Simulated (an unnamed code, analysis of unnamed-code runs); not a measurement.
**The vacancy V_H in MgH2 (P4_2/mnm) at charge 0**

Wanted: the geometry of V_H at charge 0 in MgH2 (P4_2/mnm), and the states that it brings. We take a cell of 216 host atoms with 1 H taken out.

Calculated with the unnamed code; plane-wave PAW DFT, PBEsol; relaxation and single points of a defect supercell.

## (1) Starting point

The cell holds 215 atoms: 72 Mg and 143 H. Cell: a = 16.181 Å, b = 16.181 Å, c = 12.663 Å, α = 54.1°, β = 54.1°, γ = 71.9°. It derives from MgH2 (space group P4_2/mnm). Nearest the centre at fractional (0.315, 0.518, 0.625): Mg108 at 1.93 Å, Mg40 at 1.95 Å, Mg134 at 1.95 Å, H47 at 2.48 Å, H140 at 2.74 Å, H42 at 2.74 Å, H45 at 2.74 Å, H124 at 2.74 Å.

Known beforehand: the electronic dielectric constant, (4.16, 4.16, 4.21), and the static one, (11.89, 11.89, 8.50), from a response run on this crystal (DFPT, PBEsol) at that run's own cell.

The cell's shortest repeat is 12.7 Å.

The run is spin-polarised, with the moment locked to 1 μB.

## (2) Relaxing the atoms, PBEsol

Each atom starts 0.05 Å or so off its site in a random direction: a symmetric start keeps its symmetry, and would miss off-centre moves and Jahn–Teller distortions. Forces are taken at the zone centre alone. The electron count is odd, so at least one spin is unpaired; this run locks the moment at 1 μB.

q0_M1.relax_smeared/input.yaml reads:

```yaml
crystal:
  lattice:
    - [0.0, 4.47718515, 3.0077407]
    - [4.47718515, 0.0, 3.0077407]
    - [4.47718515, 4.47718515, 0.0]
  atoms:
    - { symbol: Mg, position: [0.25, 0.25, 0.25] }
    - { symbol: Mg, position: [0.75, 0.75, 0.75] }
    - { symbol: Mg, position: [0.0, 0.0, 0.0] }
    - { symbol: Mg, position: [0.5, 0.5, 0.5] }
    - { symbol: H, position: [0.0, 0.0, 0.69554375] }
    - { symbol: H, position: [0.5, 0.5, 0.19554375] }
    - { symbol: H, position: [0.44554375, 0.05445625, 0.75] }
    - { symbol: H, position: [0.94554375, 0.55445625, 0.25] }
    - { symbol: H, position: [0.0, 0.0, 0.30445625] }
    - { symbol: H, position: [0.5, 0.5, 0.80445625] }
    - { symbol: H, position: [0.05445625, 0.44554375, 0.75] }
    - { symbol: H, position: [0.55445625, 0.94554375, 0.25] }
  supercell: [3, 3, 2]
  defects: [{ vacancy: 43 }]
basis:
  ecutwfc: 420
  xc_grid: 2
hamiltonian:
  xc: pbesol
kpoints:
  mp_grid: { grid: [1, 1, 1] }
magnetization:
  spin_polarized: true
  initial_magnetization: 1
  spin_locking: { lock_magnetization: hard }
scf:
  occupations: { method: fermi_dirac, width: 0.01 }
  max_iter: 60
output:
  forces: true
  charged_corrections: { epsilon: [4.16, 4.16, 4.21], static_epsilon: [11.89, 11.89, 8.5] }
relax:
  f_tol: 0.01
  max_steps: 80
  random_displacement: { amplitude: 0.05, seed: 7 }
checkpoint:
  write: "../q0_M1.relax_smeared.run"
  compress: false
  write_wavefunctions: true
  write_every: 100000
```

Started as:

```
$ dft run input.yaml --threads 4 --pin off --max-ram 15073MiB --backend cpu --events-out ev --progress --plain --runs-dir out
```

Numbers of over 12 decimals in the logs are rounded to 6 here.

Log:

```text
[... repeated set-up lines and file paths are left out, and long positions are rounded to six places ...]
Engine: dft, aarch64-unknown-linux-gnu
Pseudopotentials: kind: paw
Pseudopotential: Mg, paw, valence charge 10, recommended cutoff 420 eV (normal), Mg.paw
Pseudopotential: H, paw, valence charge 1, recommended cutoff 420 eV (normal), H.paw
Functional definition: PBEsol
  exchange = pbesol_x
  correlation = pbesol_c
Crystal: 215 atoms, lattice volume = 2170.466 Å³
Basis set: ecut = 420 eV, 42383 PW (Γ), exchange–correlation on 240×240×180 points (8 copies of the dense FFT grid, shifted against one another)
Bands: 647, of which v1, the nominal top of the filled ones, is band 432 counted from 1 (431 counted from 0)
Symmetry: 1 space group operations
k-points: 1
Non-local potential: Mg, projectors of the file, l = 0: 3, l = 1: 2, l = 2: 1
Non-local potential: H, projectors of the file, l = 0: 2, l = 1: 1
PAW form: soft (Blöchl's): semilocal exchange-correlation on the pseudo side does not see the compensation charge
PAW frozen core: Mg, regenerated for the run's functional, and the local potential with it (the file was generated under x = pbe(κ = 0.804, μ = 0.219515), c = pbe(β = 0.066725))
PAW one-centre angular grid: Mg, 110 points (default); XC on 64 Gauss nodes
PAW one-centre angular grid: H, 110 points (default); XC on 64 Gauss nodes
Initial density: superposition of atomic densities (chi_scale 0.1, normalization cell, long waves kept (reshape's long-wave potential 0.02 eV rms))
Starting moments: Σ|m| = 1 μB on 215 of 215 sites
Initial wavefunctions: pseudopotential atomic-orbital guess
Functional: x = pbesol(κ = 0.804, μ = 0.123457), c = pbesol(β = 0.046)
SCF iter   1: F=—  HF=-139986.876787 eV  |F-HF|=—  |Δ(HF+E_count)|=         —  Δρ=3.97e-2 (↑3.96e-2 ↓3.97e-2)  dr2=1.23e2  dr2_m=4.28e-2  M=1.000 μB ∫|m|=1.040 μB  β_m=0.30  ethr=3.10e-3  ⟨swp⟩=6.0  Hψ=5205  notcnv=0  defer=168
preconditioner: auto → Resta (q_TF=auto, 2.340 Å⁻¹)  ε∞=2.7  [insulator: Δε(μ)=0.802 eV  Ē_g=10.467 eV  σ=0.010 eV  W_gap=1.00  n_scr=458 (ndim 8)  ℏωp=13.5 eV  f_vac=0.000  D(μ)=0.00/eV (n_scr^D=0)  ε∞_Penn≈2.7]
spin=Collinear: Resta preconditioning applied to the charge; magnetization (m = ρ↑ − ρ↓) channel mixes plain (no charge-response kernel on spin).
SCF iter   2: F=—  HF=-139962.735955 eV  |F-HF|=—  |Δ(HF+E_count)|=    2.41e1  Δρ=2.68e-2 (↑2.67e-2 ↓2.68e-2)  dr2=5.87e1  dr2_m=2.56e-2  M=1.000 μB ∫|m|=1.033 μB  β_m=0.63  ethr=3.10e-3  ⟨swp⟩=2.0  Hψ=1499  notcnv=0  defer=418
SCF iter   3: F=—  HF=-139941.337045 eV  |F-HF|=—  |Δ(HF+E_count)|=    2.14e1  Δρ=2.64e-3 (↑2.64e-3 ↓2.61e-3)  dr2=2.98e-1  dr2_m=4.97e-4  M=1.000 μB ∫|m|=1.048 μB  β_m=0.69  ethr=3.10e-3  ⟨swp⟩=2.5  Hψ=1478  notcnv=0  defer=420
SCF iter   4: F=—  HF=-139941.465878 eV  |F-HF|=—  |Δ(HF+E_count)|=   1.29e-1  Δρ=9.27e-4 (↑9.27e-4 ↓9.23e-4)  dr2=3.27e-2  dr2_m=4.20e-5  M=1.000 μB ∫|m|=1.044 μB  β_m=0.80  ethr=3.45e-5  ⟨swp⟩=3.5  Hψ=2219  notcnv=0  defer=422
SCF iter   5: F=—  HF=-139941.490724 eV  |F-HF|=—  |Δ(HF+E_count)|=   2.48e-2  Δρ=7.36e-5 (↑7.22e-5 ↓7.36e-5)  dr2=3.39e-4  dr2_m=3.53e-7  M=1.000 μB ∫|m|=1.045 μB  β_m=0.90  ethr=3.78e-6  ⟨swp⟩=2.0  Hψ=1168  notcnv=0  defer=422
SCF iter   6: F=—  HF=-139941.490775 eV  |F-HF|=—  |Δ(HF+E_count)|=   5.09e-5  Δρ=1.54e-5 (↑1.49e-5 ↓1.54e-5)  dr2=2.32e-5  dr2_m=9.06e-8  M=1.000 μB ∫|m|=1.045 μB  β_m=0.95  ethr=3.93e-8  ⟨swp⟩=2.0  Hψ=1588  notcnv=0  defer=422
SCF iter   7: F=-139941.490788 eV  HF=-139941.490789 eV  |F-HF|=7.54e-7  |Δ(HF+E_count)|=   1.42e-5  Δρ=3.07e-6 (↑3.03e-6 ↓3.07e-6)  dr2=1.65e-6  dr2_m=1.95e-9  M=1.000 μB ∫|m|=1.045 μB  ethr=2.90e-10  ⟨swp⟩=4.0  Hψ=3229  notcnv=0
SCF 1 converged in 7 iterations: F = -139941.490788 eV  dr2 = 1.65e-6
  greatest PAW one-centre occupation: 1.000 electrons in one spin orbital (limit 2), on the Mg atom at site 120 (counted from 0), in its partial waves of l = 0
relax step   1: F+E_penalty+E_count = -139941.49078827 eV  Δ(F+E_penalty+E_count) = +0.000e0 eV  max|allowed force component| = 6.821e-1 eV/Å  Δτ_max = 0.0000 Å  (7 SCF iters, dr2 threshold 2.50e-6 eV, accepted)
[... the SCF cycles and remarks between the steps are left out from here to the last step ...]
relax step   2: F+E_penalty+E_count = -139942.34208959 eV  Δ(F+E_penalty+E_count) = -8.513e-1 eV  max|allowed force component| = 5.145e-1 eV/Å  Δτ_max = 0.1248 Å  (5 SCF iters, dr2 threshold 2.91e-5 eV, accepted)
relax step   3: F+E_penalty+E_count = -139942.82350461 eV  Δ(F+E_penalty+E_count) = -4.814e-1 eV  max|allowed force component| = 1.558e-2 eV/Å  Δτ_max = 0.0805 Å  (5 SCF iters, dr2 threshold 1.65e-5 eV, accepted)
relax step   4: F+E_penalty+E_count = -139942.82350515 eV  Δ(F+E_penalty+E_count) = -5.450e-7 eV  max|allowed force component| = 1.559e-2 eV/Å  Δτ_max = 0.0000 Å  (3 SCF iters, accepted)
SCF iter   1: F=—  HF=-139942.827413 eV  |F-HF|=—  |Δ(HF+E_count)|=         —  Δρ=3.21e-4 (↑3.21e-4 ↓3.21e-4)  dr2=6.65e-3  dr2_m=1.27e-6  M=1.000 μB ∫|m|=1.046 μB  β_m=0.30  ethr=9.43e-6  ⟨swp⟩=5.5  Hψ=3029  notcnv=0  defer=422
SCF iter   2: F=—  HF=-139942.826556 eV  |F-HF|=—  |Δ(HF+E_count)|=   8.56e-4  Δρ=2.31e-4 (↑2.31e-4 ↓2.31e-4)  dr2=3.46e-3  dr2_m=7.31e-7  M=1.000 μB ∫|m|=1.046 μB  β_m=0.65  ethr=7.71e-7  ⟨swp⟩=1.0  Hψ=1490  notcnv=0  defer=422
SCF iter   3: F=—  HF=-139942.825639 eV  |F-HF|=—  |Δ(HF+E_count)|=   9.17e-4  Δρ=1.23e-5 (↑1.23e-5 ↓1.22e-5)  dr2=1.36e-5  dr2_m=1.72e-8  M=1.000 μB ∫|m|=1.046 μB  β_m=0.76  ethr=4.01e-7  ⟨swp⟩=2.0  Hψ=1159  notcnv=0  defer=422
SCF iter   4: F=—  HF=-139942.825467 eV  |F-HF|=—  |Δ(HF+E_count)|=   1.72e-4  Δρ=4.11e-6 (↑4.10e-6 ↓4.11e-6)  dr2=1.02e-6  dr2_m=6.21e-10  M=1.000 μB ∫|m|=1.046 μB  β_m=0.88  ethr=1.58e-9  ⟨swp⟩=2.0  Hψ=1573  notcnv=0  defer=422
SCF iter   5: F=-139942.825467 eV  HF=-139942.825467 eV  |F-HF|=9.92e-9  |Δ(HF+E_count)|=   4.62e-7  Δρ=5.59e-7 (↑5.49e-7 ↓5.59e-7)  dr2=2.03e-8  dr2_m=4.94e-11  M=1.000 μB ∫|m|=1.046 μB  ethr=1.16e-11  ⟨swp⟩=3.0  Hψ=3028  notcnv=0
SCF 5 converged in 5 iterations: F = -139942.825467 eV  dr2 = 2.03e-8
relax step   5: F+E_penalty+E_count = -139942.82546709 eV  Δ(F+E_penalty+E_count) = -1.962e-3 eV  max|allowed force component| = 5.236e-3 eV/Å  Δτ_max = 0.0125 Å  (5 SCF iters, accepted)
NSCF: frozen V_eff on 1 k-points
the search or the solves at the SCF's close may have found levels that the self-consistency loop had missed (the run counts none). By its estimate they hold under 1e-12 electrons; where the run keeps them, the occupations were computed again with them
the band table was solved once a step of the walk had ended and its energy, with any forces and stress, was formed, with the checks that follow a solve (4960 applications of the Hamiltonian). They found nothing against the state; [...]
SCF converged after 5 iterations
Magnetization: 1.0000 μB (432.0000 up, 431.0000 down)
Absolute magnetization: 1.0453 μB (∫|ρ↑−ρ↓|, with the PAW one-centre terms)
Spin contamination: 0.0021 ħ² per cell (⟨S²⟩ above its minimum at these occupations)
Per-site moments (μB) at R_I (Å): [(8.74710603424688e-5, 0.794929), (1.7394426576245366e-5, 0.794839), (1.2669639008000932e-5, 0.795055), [... 212 left out ...]
Free energy (F): -139942.825467 eV
Harris-Foulkes:  -139942.825467 eV  (|F-HF|=9.92e-9)
Internal energy: -139942.825467 eV  (E = F + TS)
E sigma→0 (E₀):  -139942.825467 eV
Fermi energy:    4.725583 (↑ 4.914761, ↓ 3.624681) eV
--- Per-component energies (eV) ---
  E_band       = -26858.207424
  E_kinetic    = 7437.005785
  E_local      = -123681.351559  (includes V_loc(G=0)·N_el)
  E_nonlocal   = 7096.338334
  E_hartree    = 44316.546315
  E_xc         = -3355.050755
  E_vxc        = -4360.561232  (∫ρ·V_xc dr)
  E_paw        = -20299.778286  (= ΣΔE_a)
  E_vpaw       = -1982.547319  (= ΣTr[D̂ρ^β])
  E_aug_tail   = -0.184296  (compensation charges beyond the density's cutoff)
  E_ewald      = -51460.589088
  E_core_change = 4.238083  (= ΣΔE_core)
  E_smearing   = -0.000000  (= −TS)
  E_closure    = -0.000000  (closes the sum)
  Σ components = -139942.825467   (vs F -139942.825467, Δ=0.00e0)
--- Forces (eV/Å), atoms counted from 1 ---
  atom   1  Mg     0.00001609    -0.00017885     0.00199616
  atom   2  Mg    -0.00126029     0.00066722     0.00153444
  [... 37 atoms left out ...]
  atom  40  Mg    -0.00314801     0.00297192     0.00523573
  [... 1 atom left out ...]
  atom  42  H     -0.00017257    -0.00125085    -0.00137592
  [... 4 atoms left out ...]
  atom  47  H      0.00181892    -0.00449644    -0.00069957
  [... 57 atoms left out ...]
  atom 105  H     -0.00074978     0.00021335    -0.00104240
  [... 2 atoms left out ...]
  atom 108  Mg     0.00151048    -0.00155443     0.00077475
  [... 3 atoms left out ...]
  atom 112  H     -0.00055060     0.00138186     0.00079148
  atom 113  H     -0.00140479     0.00205426     0.00134891
  [... 2 atoms left out ...]
  atom 116  H      0.00022475    -0.00097841    -0.00101126
  [... 7 atoms left out ...]
  atom 124  H      0.00002129    -0.00162125     0.00123280
  [... 9 atoms left out ...]
  atom 134  Mg    -0.00372721     0.00393760    -0.00460532
  [... 81 atoms left out ...]
  max |Σ_I F_I| component: 3.34e-5 eV/Å
--- Band table (eV) ---
  k-point 0 ↑: bands = ["-71.3746", "-71.3514", "-71.3504", "-71.2955", [... 639 left out ...] "13.1157", "13.1363", "13.1370", "13.1386"]
  k-point 0 ↓: bands = ["-71.3553", "-71.3336", "-71.3326", "-71.2929", [... 639 left out ...] "13.1400", "13.1421", "13.1446", "13.1484"]
--- Relaxed structure (5 steps of the walk, 5 accepted, 0 SCFs on fresh bases) ---
  F+E_penalty+E_count = -139942.82546709 eV   max|allowed force component| = 5.236e-3 eV/Å
  atoms:
    - { symbol: Mg, position: [0.083329, 0.083184, 0.125329] }
    - { symbol: Mg, position: [0.250007, 0.249942, 0.375263] }
    [... 37 atoms left out ...]
    - { symbol: Mg, position: [0.165669, 0.498871, 0.751770] }
    [... 1 atom left out ...]
    - { symbol: H, position: [0.167193, 0.498587, 0.598881] }
    [... 4 atoms left out ...]
    - { symbol: H, position: [0.186478, 0.646971, 0.625401] }
    [... 57 atoms left out ...]
    - { symbol: H, position: [0.499009, 0.501336, 0.402173] }
    [... 2 atoms left out ...]
    - { symbol: Mg, position: [0.415456, 0.417925, 0.625175] }
    [... 3 atoms left out ...]
    - { symbol: H, position: [0.331846, 0.334641, 0.848170] }
    - { symbol: H, position: [0.498411, 0.501296, 0.598254] }
    [... 2 atoms left out ...]
    - { symbol: H, position: [0.332427, 0.334604, 0.652142] }
    [... 7 atoms left out ...]
    - { symbol: H, position: [0.334634, 0.665889, 0.347857] }
    [... 9 atoms left out ...]
    - { symbol: Mg, position: [0.334558, 0.667783, 0.498506] }
    [... 81 atoms left out ...]
```

Wall time 5.5 min (4 threads of Arm Neoverse V1, shared host); peak memory 7.4 GiB.

The steps of the relaxation:

```tsv
step	energy less that of the first step (eV)	largest force component (eV/Å)
1	0.0000	0.6821
2	-0.8513	0.5145
3	-1.3327	0.0156
4	-1.3327	0.0156
5	-1.3347	0.0052
```

The atoms that moved most (Å, from the sites as typed, ahead of the random displacement, the mean shift of all atoms taken out):

```tsv
atom	dx	dy	dz	length
H47	-0.019	0.024	0.000	0.031
H113	0.020	-0.019	-0.003	0.028
H112	0.019	-0.018	-0.002	0.027
H45	-0.020	0.016	-0.004	0.026
H140	-0.018	0.014	0.009	0.025
Mg108	0.016	-0.017	0.000	0.023
H105	0.015	-0.016	0.002	0.022
H116	0.014	-0.015	0.003	0.021
```

The largest force component ends at 0.0052 eV/Å, within the tolerance of 0.01 eV/Å. The energy fell by 1.33 eV, counted from the randomly displaced start.

The atoms nearest to the centre after the run:

```tsv
atom	distance (Å)
Mg108	1.904
Mg40	1.962
Mg134	1.964
H47	2.446
H113	2.721
H116	2.723
H112	2.724
H105	2.726
H124	2.730
H45	2.731
H42	2.733
H140	2.735
```

[end of part 1 of 2]

[Logs are printed without paths, hosts, clocks, repeated set-up lines and the standing remarks that a program may print on its own settings, such as how far it seeks lower states.]

[Hosts, paths, dates, database ids (printed as entryN), source tags and the programs' standing remarks are cut or masked in the printed files.]

[A defect's name tells the site on which it was built; relaxed atoms can leave that site.]

[For some hosts the program warned that the k-mesh of the response run may be too coarse for force constants and the static dielectric constant; such warnings are not shown here.]
